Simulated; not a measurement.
# SiO2 (P3_121):Li_Si, thermodynamic levels from a 72-atom cell, part 2 of 2

Charge states of Li_Si in SiO2 (P3_121), set against the band edges. Model: a cell of 72 host atoms with 1 Si taken out and 1 Li put in.

Place-levels on r2SCAN runs: charge-transition levels and formation energies with image-charge correction and potential alignment at the atomic sites; PAW set soft_1.

So far: Set-up; The runs of each charge state; place-levels, r2SCAN.

## (3) place-levels, r2SCAN (continued)

Levels between the charges placed, in eV above the valence top:

|  | gap (eV) | (+1/0) | (0/−1) | (−1/−2) |
| --- | --- | --- | --- | --- |
| r2SCAN | 6.60 | 0.58 | 1.81 | 2.71 |

Corrections by state:

| charge | moment (μB) | image terms and alignment (eV) | band filling (eV) | ε used | over the lowest of its charge, as the program ranks them, band filling apart (eV) |
| --- | --- | --- | --- | --- | --- |
| +1 | 2.0 | 0.183 | - | principal values (4.64, 4.64, 4.86) | 0.000 |
| 0 | 3.0 | 0.000 | - | - | 0.000 |
| −1 | 2.0 | 0.588 | - | principal values (4.64, 4.64, 4.86) | 0.000 |
| −2 | 1.0 | 1.932 | - | principal values (4.64, 4.64, 4.86) | 0.000 |
| +1 | 0.0 | 0.030 | - | principal values (4.64, 4.64, 4.86) | 2.133 |
| 0 | 1.0 | 0.000 | - | - | 0.019 |
| −1 | 0.0 | 0.606 | - | principal values (4.64, 4.64, 4.86) | 0.665 |

The charged structures listed were also run neutral, and place-levels reads from each pair, by the potential or the spins, how wide the charge is by which they differ; that can be the carrier of either run.

```csv
charge,rms radius (Å),spread where it is widest against the cell (Å),wide from (Å),reading
+1,2.2,1.67,1.88,narrow
−1,2.3,1.61,1.88,narrow
```

The neutral runs of these pairs need not share the spin of the lowest neutral state, and very wide values only mean spread over the cell.

From the program's caveats on the states, each cut to its opening words:

- charge +1 (2 μB): its displacements don't fall off away from the defect: farther atoms stand 0.069 Å off the host's places
- charge +1 (2 μB), 0 (3 μB), −1 (2 μB), −2 (1 μB), 0 (1 μB): flagged: stability check not made
- charge 0 (3 μB): its displacements don't fall off away from the defect: farther atoms stand 0.049 Å off the host's places
- charge −1 (2 μB): its displacements don't fall off away from the defect: farther atoms stand 0.052 Å off the host's places
- charge −2 (1 μB): how wide its charge is, is not read beside other atoms or cores, and a band state would take no correction
- charge −2 (1 μB): its alignment with the host at atomic sites is doubtful: the mean over the far sites moves by -0.1094 eV from their farther parts to their nearer, more than [...]
- charge −2 (1 μB): its displacements don't fall off away from the defect: farther atoms stand 0.064 Å off the host's places
- charge +1: it parts from the run at its places by a charge that spreads by about 3.4 Å along one vector (1.9 Å or more is wide), by its potential at epsilon [2.49, 2.49, [...]
- charge +1: its alignment with the host at atomic sites is doubtful: the mean over the far sites moves by +0.0647 eV from their farther parts to their nearer, more than [...]
- charge +1: its displacements don't fall off away from the defect: farther atoms stand 0.042 Å off the host's places
- charge 0 (1 μB), −1: its displacements don't fall off away from the defect: farther atoms stand 0.05 Å off the host's places
- charge −1: its alignment with the host at atomic sites is doubtful: the mean over the far sites moves by -0.0617 eV from their farther parts to their nearer, more than [...]

The host's formation energy from the elements is -3.018 eV per atom; it sets how far the chemical potentials can move.

Limit set by the element alone; other compounds of these elements are not counted. Chemical potentials from the elements' reference states: O 0.00 eV, Si -9.06 eV, Li 0.00 eV. Formation energy by charge state (O-rich; gap 6.60 eV):

| charge | at valence top (eV) | at conduction bottom (eV) | correction included (eV) |
| --- | --- | --- | --- |
| +1 | 1.51 | 8.11 | 0.18 |
| 0 | 2.09 | 2.09 | 0.00 |
| −1 | 3.90 | -2.70 | 0.59 |
| −2 | 6.61 | -6.60 | 1.93 |

| Fermi level (eV) | lowest formation energy (eV) |
| --- | --- |
| 0.00 | 1.51 |
| 0.60 | 2.09 |
| 1.20 | 2.09 |
| 1.80 | 2.09 |
| 2.40 | 1.50 |
| 3.00 | 0.61 |
| 3.60 | -0.60 |
| 4.20 | -1.80 |
| 4.80 | -3.00 |
| 5.40 | -4.20 |
| 6.00 | -5.40 |
| 6.60 | -6.60 |

Limit set by the element alone; other compounds of these elements are not counted. Chemical potentials from the elements' reference states: Si 0.00 eV, O -4.53 eV, Li 0.00 eV. Formation energy by charge state (Si-rich; gap 6.60 eV):

```
charge  at valence top (eV)  at conduction bottom (eV)  correction included (eV)
    +1                10.57                      17.17                      0.18
     0                11.14                      11.14                      0.00
    −1                12.96                       6.35                      0.59
    −2                15.66                       2.46                      1.93
```

Fermi level (eV), lowest formation energy (eV) and a bar from the least value:
```
     0.00      10.57 ############################
     0.60      11.14 ##############################
     1.20      11.14 ##############################
     1.80      11.14 ##############################
     2.40      10.56 ############################
     3.00       9.66 #########################
     3.60       8.45 #####################
     4.20       7.25 #################
     4.80       6.06 ############
     5.40       4.86 ########
     6.00       3.66 ####
     6.60       2.46
```

## (4) Effect of the sampling

The relaxations' own energies give the levels at their sampling, for comparison.

levels.relax_mesh.yaml

```yaml
host:
  run: host.relax.run
states: [qm2_M1.relax.run, qm1.relax.run, qm1_M2.relax.run, q0_M1.relax.run, q0_M3.relax.run, qp1.relax.run, qp1_M2.relax.run]
chemical_potentials:
  Si:
    energy: -639.06578
    dataset: <sha256 of the dataset>
  Li:
    energy: -205.132397
    dataset: <sha256 of the dataset>
```

Command:

```bash
$ dft place-levels levels.relax_mesh.yaml -- --threads 4 --pin off --max-ram 15073MiB
```

Output:

```text
(+1/0) 0.573 eV above the valence edge, 6.028 eV under the conduction edge
(0/-1) 1.819 eV above the valence edge, 4.783 eV under the conduction edge
(-1/-2) 2.704 eV above the valence edge, 3.898 eV under the conduction edge
formation energy of charge +1: +10.562 eV with the Fermi level at the valence edge
formation energy of charge 0: +11.135 eV with the Fermi level at the valence edge
formation energy of charge -1: +12.954 eV with the Fermi level at the valence edge
formation energy of charge -2: +15.658 eV with the Fermi level at the valence edge
  edges by r2scan, gap 6.602 eV; the host is sampled to repeats of 14.64 Å
[... the lines on each state left out ...]
```

Elapsed: 0.26 s, on 4 threads of Arm Neoverse V1, shared host.

Levels between neighbouring charges, in eV above the valence top:

|  | gap (eV) | (+1/0) | (0/−1) | (−1/−2) |
| --- | --- | --- | --- | --- |
| one point at (¼, ¼, ¼) | 6.60 | 0.57 | 1.82 | 2.70 |
| a 2×2×2 shifted mesh | 6.60 | 0.58 | 1.81 | 2.71 |

Going from one point at (¼, ¼, ¼) to a 2×2×2 shifted mesh moves the levels that carry no band-filling term by up to 0.00 eV and formation energies against the elements by up to 0.01 eV.

## (5) What came out

```yaml
gap_of_the_host: 6.60 eV (r2SCAN)
level_plus_1_over_0: 0.58 eV above the valence top
level_0_minus_1: 1.81 eV above the valence top
level_minus_1_minus_2: 2.71 eV above the valence top
lowest_of_the_charges_placed_just_above_the_valence_top_0p02_ev: +1
lowest_of_the_charges_placed_just_below_the_conduction_bottom_0p02_ev: −2
lowest_formation_energy_at_mid_gap_of_the_charges_run_o_rich: 0.00 eV
lowest_formation_energy_at_mid_gap_of_the_charges_run_si_rich: 9.06 eV
```

In words: Of the charges placed (−2, −1, 0 and +1), the lowest changes at 0.58 eV (+1/0), 1.81 eV (0/−1) and 2.71 eV (−1/−2) above the valence top, in a gap of 6.60 eV. Charges above +1 and below −2 were not placed, so these runs say nothing of levels that involve them. States placed: +1 at 2 μB and 0 μB; 0 at 3 μB and 1 μB; −1 at 2 μB and 0 μB; −2 at 1 μB. Other spin states or structures, where not listed, weren't placed. Corrections reach 1.9 eV, so the cell is small for these charges and their levels are rough. Li is taken at its element; compounds, which aren't counted here, bound the chemical potentials and would shift these formation energies. Going from one point at (¼, ¼, ¼) to a 2×2×2 shifted mesh moves the levels that carry no band-filling term by up to 0.00 eV and formation energies against the elements by up to 0.01 eV. The program doubts the alignment of potentials for at least one state, a sign that the cell is small. Keep in mind: r2SCAN makes the gap too small and tends to spread out bound carriers; where a gas molecule sets a chemical potential or the host's formation energy, its binding is uncorrected.

[Logs are printed without paths, hosts, clocks, repeated set-up lines and the standing remarks that a program may print on its own settings, such as how far it seeks lower states.]

[Hosts, paths, dates, database ids (printed as entryN), source tags and the programs' standing remarks are cut or masked in the printed files.]

[Where a table of states has a column of steps, it counts the stored structures, which are thinned; the runs took as many ionic steps or more.]

[A defect's name tells the site on which it was built; relaxed atoms can leave that site.]

[For some hosts the program warned that the k-mesh of the response run may be too coarse for force constants and the static dielectric constant; such warnings are not shown here.]
